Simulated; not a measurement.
# SrMoO3 (Pm-3m): phonons and vibrational spectra

Wanted: phonon frequencies of SrMoO3 (Pm-3m) and what follows from them.

Method: DFT PBEsol, scalar-relativistic, plane waves, PAW; PAW set soft_1.

## Step 1: The structure

It takes space group Pm-3m (No. 221, cubic). The conventional cell has a = 4.081 Å, b = 4.081 Å, c = 4.081 Å, α = 90.00°, β = 90.00°, γ = 90.00°. Sr has 12 O at 2.89 Å nearest. Mo has 6 O at 2.04 Å nearest. O has 2 Mo at 2.04 Å and 4 Sr at 2.89 Å nearest. Farther neighbours and most contacts between anions are not listed.

## Step 2: Coarse relaxation

A rough relaxation comes first, because large forces or stress need no tight tolerances yet.

input.yaml

```yaml
crystal:
  lattice:
    - [4.080579, 0.0, 0.0]
    - [0.0, 4.080579, 0.0]
    - [0.0, 0.0, 4.080579]
  atoms:
    - { symbol: Sr, position: [0.5, 0.5, 0.5] }
    - { symbol: Mo, position: [0.0, 0.0, 0.0] }
    - { symbol: O, position: [0.5, 0.0, 0.0] }
    - { symbol: O, position: [0.0, 0.5, 0.0] }
    - { symbol: O, position: [0.0, 0.0, 0.5] }
kpoints:
  mp_grid: { grid: [6, 6, 6] }
hamiltonian:
  xc: pbesol
  pseudopotentials: { kind: paw, paw: { folder: soft_1 }, xc_functional: pbe }
scf:
  occupations: { method: gaussian, width: 0.1 }
output:
  forces: true
  stress: true
  eigenvalues: true
relax:
  adjacent_minimum: "off"
  f_tol: 0.05
  max_steps: 80
  cell: { stress_tol: 0.5 }
```

On the command line:

```bash
> dft run input.yaml --threads 4 --pin off --max-ram 10240MiB --backend cpu --events-out ev --progress --plain --runs-dir out
```

Numbers of over 12 decimals in the logs are rounded to 6 here.

Output:

```text
The last accepted step is kept in <dir> (removed where the run ends without a failure and the disk answers)
Engine: dft, aarch64-unknown-linux-gnu
Pseudopotentials: kind: paw
Pseudopotential: Sr, paw, valence charge 10, recommended cutoff 420 eV (normal), soft_1/Sr.paw
Pseudopotential: Mo, paw, valence charge 14, recommended cutoff 420 eV (normal), soft_1/Mo.paw
[...]
F+E_penalty+E_count = -10077.04918102 eV   max|allowed force component| = 1.494e-29 eV/Å   (the final SCF, on the basis selected at the relaxed cell)
  cell:  # Å, volume = 61.8448 Å³
    - [3.954586, 0, 0]
    - [0, 3.954586, 0]
    - [0, 0, 3.954586]
  atoms:
    - { symbol: Sr, position: [0.500000, 0.5, 0.5] }
    - { symbol: Mo, position: [0, 0, 0] }
    - { symbol: O, position: [0.500000, 0, 0] }
    - { symbol: O, position: [0, 0.5, 0] }
    - { symbol: O, position: [0, 0, 0.5] }
[key lines of the parts left out:]
SCF converged after 6 iterations
Free energy (F): -10077.049181 eV
Fermi energy:    14.158432 eV
P = ⅓ Tr σ = -0.2872 GPa (-2.872 kbar)
```

It took 3.6 s on 4 threads of Arm Neoverse V2, shared host; peak memory 0.36 GiB.

Step by step:

```
step  energy less that of the first step (eV)  largest force component (eV/Å)  pressure (GPa)  volume (Å³)
   1                                   0.0000                          0.0000          -15.47        67.95
   2                                  -0.3177                          0.0000            4.63        60.50
   3                                  -0.3327                          0.0000           -0.73        62.06
   4                                  -0.3337                          0.0000           -0.03        61.84
  5*                                  -0.3264                          0.0000           -0.29        61.84
```

Relaxation steps marked * repeat the geometry before them on a plane-wave basis chosen anew for their cell, so energy and pressure can jump there.

Forces are held to the 48 operations that the run works with; a distortion that breaks them can't arise in this run.

```csv
"conventional cell, symmetrised",before,after,change
a (Å),4.081,3.955,-3.1 %
b (Å),4.081,3.955,-3.1 %
c (Å),4.081,3.955,-3.1 %
volume (Å³/atom),13.59,12.37,-9.0 %
```

The relaxed structure:

```
Sr Mo O
1.0
     3.95459    0.00000    0.00000
     0.00000    3.95459    0.00000
     0.00000    0.00000    3.95459
Sr Mo O
1 1 3
Direct
  0.50000 0.50000 0.50000
  0.00000 0.00000 0.00000
  0.50000 0.00000 0.00000
  0.00000 0.50000 0.00000
  0.00000 0.00000 0.50000
```

Numbers from this step:

* pressure: -0.2872 GPa
* volume per atom: 12.37 Å³
* gap on the k-mesh: 0 eV

In this step the volume went from 13.59 to 12.37 Å³/atom.

## Step 3: Relaxation

The cell and atoms are relaxed, since residual forces and stress would shift the frequencies.

input.yaml: that of step 2 with these lines changed.

```diff
@@ -2,5 +2,5 @@
   lattice:
-    - [4.080579, 0.0, 0.0]
-    - [0.0, 4.080579, 0.0]
-    - [0.0, 0.0, 4.080579]
+    - [3.9545855969, 0.0, 0.0]
+    - [0.0, 3.9545855969, 0.0]
+    - [0.0, 0.0, 3.9545855969]
   atoms:
@@ -12,3 +12,3 @@
 kpoints:
-  mp_grid: { grid: [6, 6, 6] }
+  mp_grid: { grid: [10, 10, 10] }
 hamiltonian:
@@ -22,6 +22,10 @@
   eigenvalues: true
+  write_density: true
+  write_potential: true
+  elf: true
+  volumetric_format: npy
 relax:
   adjacent_minimum: "off"
-  f_tol: 0.05
+  f_tol: 0.005
   max_steps: 80
-  cell: { stress_tol: 0.5 }
+  cell: { stress_tol: 0.05 }
```

Output:

```text
[...]
Crystal: 5 atoms, lattice volume = 61.845 Å³
Basis set: ecut = 420 eV, 1213 PW (Γ), exchange–correlation on 54×54×54 points (8 copies of the dense FFT grid, shifted against one another)
Bands: 26, of which v1, the nominal top of the filled ones, is band 21 counted from 1 (20 counted from 0)
Symmetry: 48 space group operations
[...]
k-points: 56 of 1000
[...]
SCF iter   1: F=—  HF=-10079.045530 eV  |F-HF|=—  |Δ(HF+E_count)|=         —  Δρ=8.46e-2  dr2=8.43e0  ethr=3.10e-3  ⟨swp⟩=7.3  Hψ=17592  notcnv=0
[...]
SCF iter   9: F=-10077.083096 eV  HF=-10077.083096 eV  |F-HF|=9.38e-9  |Δ(HF+E_count)|=   1.20e-7  Δρ=4.22e-6  dr2=2.51e-8  ethr=2.38e-10  ⟨swp⟩=10.2  Hψ=10878  notcnv=0
SCF 1 converged in 9 iterations: F = -10077.083096 eV  dr2 = 2.51e-8
[...]
relax step   1: F+E_penalty+E_count = -10077.08309640 eV  Δ(F+E_penalty+E_count) = +0.000e0 eV  max|allowed force component| = 5.667e-30 eV/Å  Δτ_max = 0.0000 Å  P = -0.491 GPa  Ω = 61.845 Å³  (9 SCF iters, dr2 threshold 1.00e-7 eV, accepted)
Crystal: 5 atoms, lattice volume = 61.677 Å³
Bands: 31, of which v1, the nominal top of the filled ones, is band 21 counted from 1 (20 counted from 0)
[...]
SCF iter   6: F=-10077.083688 eV  HF=-10077.083688 eV  |F-HF|=2.00e-11  |Δ(HF+E_count)|=  5.24e-10  Δρ=3.85e-7  dr2=1.05e-10  ethr=6.02e-12  ⟨swp⟩=6.2  Hψ=9416  notcnv=0
SCF 2 converged in 6 iterations: F = -10077.083688 eV  dr2 = 1.05e-10
relax step   2: F+E_penalty+E_count = -10077.08368784 eV  Δ(F+E_penalty+E_count) = -5.914e-4 eV  max|allowed force component| = 1.770e-29 eV/Å  Δτ_max = 0.0000 Å  P = +0.065 GPa  Ω = 61.677 Å³  energy of the carried Pulay correction = +3.666e-4 eV  (6 SCF iters, dr2 threshold 5.00e-7 eV, accepted)
Crystal: 5 atoms, lattice volume = 61.696 Å³
[...]
SCF iter   6: F=-10077.083649 eV  HF=-10077.083649 eV  |F-HF|=2.00e-11  |Δ(HF+E_count)|=  1.53e-10  Δρ=1.50e-7  dr2=2.81e-11  ethr=1.69e-12  ⟨swp⟩=5.6  Hψ=8820  notcnv=0
SCF 3 converged in 6 iterations: F = -10077.083649 eV  dr2 = 2.81e-11
relax step   3: F+E_penalty+E_count = -10077.08364920 eV  Δ(F+E_penalty+E_count) = +3.864e-5 eV  max|allowed force component| = 1.713e-29 eV/Å  Δτ_max = 0.0000 Å  P = -0.000 GPa  Ω = 61.696 Å³  energy of the carried Pulay correction = +3.240e-4 eV  (6 SCF iters, accepted)
[...]
SCF iter   6: F=-10077.083262 eV  HF=-10077.083262 eV  |F-HF|=0.00e0  |Δ(HF+E_count)|=  1.82e-12  Δρ=5.74e-8  dr2=1.90e-12  ethr=1.00e-12  ⟨swp⟩=5.6  Hψ=7780  notcnv=0
SCF 4 converged in 6 iterations: F = -10077.083262 eV  dr2 = 1.90e-12
relax step   4: F+E_penalty+E_count = -10077.08326151 eV  Δ(F+E_penalty+E_count) = +3.877e-4 eV  max|allowed force component| = 8.265e-30 eV/Å  Δτ_max = 0.0000 Å  P = -0.010 GPa  Ω = 61.696 Å³  stress off target by 1.03e-2 GPa  SCF on the basis re-selected at this cell (its energy is not comparable with the rows above)  (6 SCF iters)
[...]
SCF converged after 6 iterations
Free energy (F): -10077.083262 eV
[...]
Internal energy: -10077.069630 eV  (E = F + TS)
E sigma→0 (E₀):  -10077.076446 eV
Entropy (-TS):   -0.013632 eV (-2.726 meV/atom)
Fermi energy:    14.032551 eV
[...]
--- Stress (GPa, compression-positive) ---
       -0.010274       0.000000       0.000000
        0.000000      -0.010274       0.000000
        0.000000       0.000000      -0.010274
  P = ⅓ Tr σ = -0.0103 GPa (-0.103 kbar)
--- Band table (eV; the first three rows and the last of 56) ---
  k-point 0: bands = [... 17 lower, 10.0945, 10.0945, 10.0945, 12.0044, 12.0044, 12.0044, 15.9075, 15.9075, ... 6 higher]
  k-point 1: bands = [... 17 lower, 9.7262, 10.0230, 10.0230, 12.0233, 12.3475, 12.3475, 15.9114, 16.1983, ... 6 higher]
  k-point 2: bands = [... 17 lower, 9.1178, 9.9296, 9.9296, 12.0735, 13.0923, 13.0923, 15.9158, 16.6224, ... 6 higher]
  k-point 55: bands = [... 17 lower, 10.5903, 10.5903, 10.5903, 15.8870, 15.8870, 15.8870, 17.4486, 17.4486, ... 6 higher]
--- Relaxed structure (3 steps of the walk, 3 accepted, 1 SCFs on fresh bases) ---
[...]
cell:  # Å, volume = 61.6961 Å³
    - [3.951414, 0.0, 0]
    - [0.0, 3.951414, 0]
    - [0, 0, 3.951414]
  atoms:
    - { symbol: Sr, position: [0.500000, 0.500000, 0.500000] }
    - { symbol: Mo, position: [0, 0, 0] }
    - { symbol: O, position: [0.500000, 0, 0] }
    - { symbol: O, position: [0, 0.500000, 0] }
    - { symbol: O, position: [0, 0, 0.500000] }
```

Run time: 6.8 s. Hardware: 4 threads; peak memory 0.42 GiB; 25 s of CPU time.

Little changed from the start: no atom moved by 0.005 Å and no cell edge by 0.1 %.

This step gave:

* pressure: -0.01027 GPa
* volume per atom: 12.34 Å³

Valence density in the ac plane at fractional y = 0.000, with atoms of Mo and O within 0.2 Å of it. It is the smooth field of the valence electrons, not physical close to the nuclei.

Ten even steps from '_' (0.0 e/Å³) to '@' (7.9 e/Å³), each cell a mean:
```
%%##--....::**##++::__..==##
++==::____..::--::..__..::==
::..____________________....
..__________________________
::..____________________..::
**==..__________________::++
@@**::__________________--##
##++..__________________::**
--::..__________________..::
....______________________..
....______________________..
==--..____....::..______::--
##**--....::++**==..__..==##
%%##==....--##@@**::..::++%%
```
Columns run along a (4.0 Å), rows up along c (4.0 Å). Atoms in or near the plane, at fractional coordinates: Mo at (0.00, 0.00), O at (0.50, 0.00), O at (0.00, 0.50).

Electrostatic potential energy in the ac plane at fractional y = 0.000, with atoms of Mo and O within 0.2 Å of it. With pseudopotentials it is smooth inside the atoms' cores, unlike the true potential.

Ten even steps from '_' (-60 eV) to '@' (16 eV), each cell a mean:
```
____--**%%**==--==##%%++::__
..::++##@@%%**++**%%%%##==::
++**##@@@@@@@@@@@@@@@@%%##++
%%%%@@@@@@@@@@@@@@@@@@@@%%%%
**##@@@@@@@@@@@@@@@@@@@@%%##
====##@@@@@@@@@@@@@@@@@@**==
::==**@@@@@@@@@@@@@@@@@@++--
--==##@@@@@@@@@@@@@@@@@@**==
++**@@@@@@@@@@@@@@@@@@@@%%**
%%%%@@@@@@@@@@@@@@@@@@@@@@%%
****%%@@@@@@@@@@@@@@@@@@##**
::--**%%@@@@##**##@@@@##++--
____--**%%**======##%%**::__
____::**%%++--::==**%%++..__
```
Columns run along a (4.0 Å; values clipped at the 3rd and 97th percentile), rows up along c (4.0 Å). Atoms in or near the plane, at fractional coordinates: Mo at (0.00, 0.00), O at (0.50, 0.00), O at (0.00, 0.50).

ELF in the ac plane at fractional y = 0.000, with atoms of Mo and O within 0.2 Å of it. It is the smooth field of the valence electrons, not physical close to the nuclei.

Ten even steps from '_' (0.02) to '@' (0.80), each cell a mean:
```
**%%##--++@@%%**%%@@--==%%%%
%%%%**::==@@@@@@@@%%----##%%
==--::..::**%%@@%%++::..--==
==--::....::==++==::..::----
@@@@##==..__....____::++%%@@
##@@@@##::__________==%%@@%%
==##@@%%==________..++@@@@**
**%%@@##--________..==%%@@%%
@@@@%%++..__________::**@@@@
++++==::....--==::....::==++
--::::..::++##%%##==....::--
####++::==%%@@@@@@##::::**##
##%%##::++@@%%##@@@@----%%%%
==####--++@@**==##@@====%%**
```
Columns run along a (4.0 Å), rows up along c (4.0 Å). Atoms in or near the plane, at fractional coordinates: Mo at (0.00, 0.00), O at (0.50, 0.00), O at (0.00, 0.50).

In this step the volume went from 12.37 to 12.34 Å³/atom.

## Step 4: Relaxing to small forces for the phonons

Phonons need a cell at rest on their own settings, so the relaxation is repeated with tight tolerances on forces and stress on the k mesh and occupations of the first response run.

input.yaml, the sections that differ from step 3:

```yaml
crystal:
  lattice:
    - [3.9514142887, 0.0, 0.0]
    - [0.0, 3.9514142887, 0.0]
    - [0.0, 0.0, 3.9514142887]
  atoms:
    - { symbol: Sr, position: [0.5, 0.5, 0.5] }
    - { symbol: Mo, position: [0.0, 0.0, 0.0] }
    - { symbol: O, position: [0.5, 0.0, 0.0] }
    - { symbol: O, position: [0.0, 0.5, 0.0] }
    - { symbol: O, position: [0.0, 0.0, 0.5] }
kpoints:
  mp_grid: { grid: [12, 12, 12] }
scf:
  occupations: { method: methfessel_paxton, width: 0.2 }
relax:
  adjacent_minimum: "off"
  f_tol: 0.001
  max_steps: 60
  cell: { stress_tol: 0.01 }
# hamiltonian, output: as in step 3
```

Output:

```text
[...]
Crystal: 5 atoms, lattice volume = 61.696 Å³
Basis set: ecut = 420 eV, 1213 PW (Γ), exchange–correlation on 54×54×54 points (8 copies of the dense FFT grid, shifted against one another)
Bands: 26, of which v1, the nominal top of the filled ones, is band 21 counted from 1 (20 counted from 0)
Symmetry: 48 space group operations
[...]
k-points: 84 of 1728
[...]
--- Relaxed structure (3 steps of the walk, 3 accepted, 1 SCFs on fresh bases) ---
[...]
cell:  # Å, volume = 61.6552 Å³
    - [3.950540, 0, 0]
    - [0, 3.950540, 0]
    - [0, 0, 3.950540]
  atoms:
    - { symbol: Sr, position: [0.5, 0.5, 0.5] }
    - { symbol: Mo, position: [0, 0, 0] }
    - { symbol: O, position: [0.5, 0, 0] }
    - { symbol: O, position: [0, 0.5, 0] }
    - { symbol: O, position: [0, 0, 0.5] }
[key lines of the parts left out:]
SCF converged after 7 iterations
Free energy (F): -10077.093791 eV
Fermi energy:    14.114823 eV
P = ⅓ Tr σ = -0.0032 GPa (-0.032 kbar)
```

The job ended after 9.6 s (4 threads; peak memory 0.46 GiB; 36 s of CPU time).

Little changed from the start: no atom moved by 0.005 Å and no cell edge by 0.1 %.

This step gave:

```yaml
pressure: -0.003232 GPa
volume_per_atom: 12.33 Å³
```

Valence density in the ac plane at fractional y = 0.000, with atoms of Mo and O within 0.2 Å of it. It is the smooth field of the valence electrons, not physical close to the nuclei.

Values in e/Å³, 14 rows by 14 columns, each cell a mean:
```
6.7 5.7 2.9 1.0 0.9 2.3 4.9 6.2 4.2 1.7 0.8 1.4 3.9 6.1
4.5 3.6 1.7 0.7 0.6 1.2 2.2 2.8 2.0 0.9 0.5 0.9 2.3 3.9
1.6 1.3 0.7 0.3 0.3 0.4 0.7 0.8 0.6 0.4 0.3 0.4 0.9 1.4
0.9 0.7 0.4 0.2 0.2 0.2 0.2 0.2 0.2 0.2 0.2 0.3 0.5 0.8
2.1 1.5 0.7 0.3 0.1 0.1 0.1 0.1 0.1 0.1 0.2 0.4 0.9 1.7
5.4 3.7 1.3 0.4 0.2 0.1 0.0 0.0 0.1 0.1 0.2 0.6 2.0 4.2
7.9 5.4 1.9 0.5 0.2 0.1 0.0 0.0 0.0 0.1 0.2 0.8 2.8 6.2
6.2 4.2 1.5 0.5 0.2 0.1 0.0 0.0 0.0 0.1 0.2 0.7 2.2 4.9
3.0 2.1 0.9 0.3 0.1 0.1 0.1 0.1 0.1 0.1 0.2 0.4 1.2 2.3
1.1 0.8 0.5 0.2 0.2 0.1 0.2 0.2 0.2 0.1 0.2 0.3 0.6 0.9
1.2 1.0 0.5 0.3 0.2 0.3 0.5 0.5 0.4 0.3 0.2 0.3 0.7 1.0
3.4 2.7 1.3 0.5 0.5 0.9 1.5 1.9 1.3 0.7 0.4 0.7 1.7 2.9
6.3 5.4 2.7 1.0 0.8 2.1 4.2 5.4 3.7 1.5 0.7 1.3 3.6 5.7
7.0 6.3 3.4 1.2 1.1 3.0 6.2 7.9 5.4 2.1 0.9 1.6 4.5 6.7
```
Columns run along a (4.0 Å), rows up along c (4.0 Å). Atoms in or near the plane, at fractional coordinates: Mo at (0.00, 0.00), O at (0.50, 0.00), O at (0.00, 0.50).

ELF in the ac plane at fractional y = 0.000, with atoms of Mo and O within 0.2 Å of it. It is the smooth field of the valence electrons, not physical close to the nuclei.

Values, 14 rows by 14 columns, each cell a mean:
```
0.56 0.68 0.59 0.26 0.46 0.79 0.67 0.55 0.72 0.73 0.33 0.34 0.68 0.65
0.66 0.68 0.50 0.21 0.38 0.75 0.80 0.78 0.80 0.66 0.27 0.27 0.59 0.68
0.35 0.33 0.23 0.14 0.23 0.53 0.70 0.74 0.67 0.43 0.18 0.16 0.27 0.34
0.35 0.32 0.25 0.15 0.12 0.23 0.38 0.45 0.35 0.17 0.12 0.18 0.27 0.33
0.74 0.72 0.60 0.35 0.13 0.07 0.10 0.13 0.09 0.08 0.17 0.43 0.66 0.73
0.63 0.75 0.78 0.60 0.25 0.05 0.03 0.03 0.03 0.09 0.35 0.67 0.80 0.72
0.35 0.63 0.80 0.68 0.34 0.07 0.02 0.02 0.03 0.13 0.45 0.74 0.78 0.55
0.55 0.72 0.79 0.63 0.28 0.06 0.03 0.02 0.03 0.10 0.38 0.70 0.80 0.67
0.78 0.79 0.69 0.44 0.16 0.06 0.06 0.07 0.05 0.07 0.23 0.53 0.75 0.79
0.48 0.44 0.33 0.19 0.11 0.16 0.28 0.34 0.25 0.13 0.12 0.23 0.38 0.46
0.26 0.25 0.19 0.13 0.19 0.44 0.63 0.68 0.60 0.35 0.15 0.14 0.21 0.26
0.59 0.59 0.41 0.19 0.33 0.69 0.79 0.80 0.78 0.60 0.25 0.23 0.50 0.59
0.61 0.71 0.59 0.25 0.44 0.79 0.72 0.63 0.75 0.72 0.32 0.33 0.68 0.68
0.39 0.61 0.59 0.26 0.48 0.78 0.55 0.35 0.63 0.74 0.35 0.35 0.66 0.56
```
Columns run along a (4.0 Å), rows up along c (4.0 Å). Atoms in or near the plane, at fractional coordinates: Mo at (0.00, 0.00), O at (0.50, 0.00), O at (0.00, 0.50).

Electrostatic potential energy in the ac plane at fractional y = 0.000, with atoms of Mo and O within 0.2 Å of it. With pseudopotentials it is smooth inside the atoms' cores, unlike the true potential.

Ten even steps from '0' (-60 eV) to '9' (16 eV), each cell a mean:
```
00368643478520
12579865688742
56799999999875
88999999999988
67999999999987
44799999999964
24699999999953
34799999999964
56999999999986
88999999999998
66899999999976
23689976799753
00368644478620
00268532468510
```
Columns run along a (4.0 Å; values clipped at the 3rd and 97th percentile), rows up along c (4.0 Å). Atoms in or near the plane, at fractional coordinates: Mo at (0.00, 0.00), O at (0.50, 0.00), O at (0.00, 0.50).

The forces vanish by symmetry and the pressure is -0.003 GPa, within the tolerances set. The cell now holds 12.33 Å³/atom.

[end of part 1 of 3]

[Logs are printed without paths, hosts, clocks, repeated set-up lines and the standing remarks that a program may print on its own settings, such as how far it seeks lower states.]

[Hosts, paths, dates, database ids (printed as entryN), source tags and the programs' standing remarks are cut or masked in the printed files.]
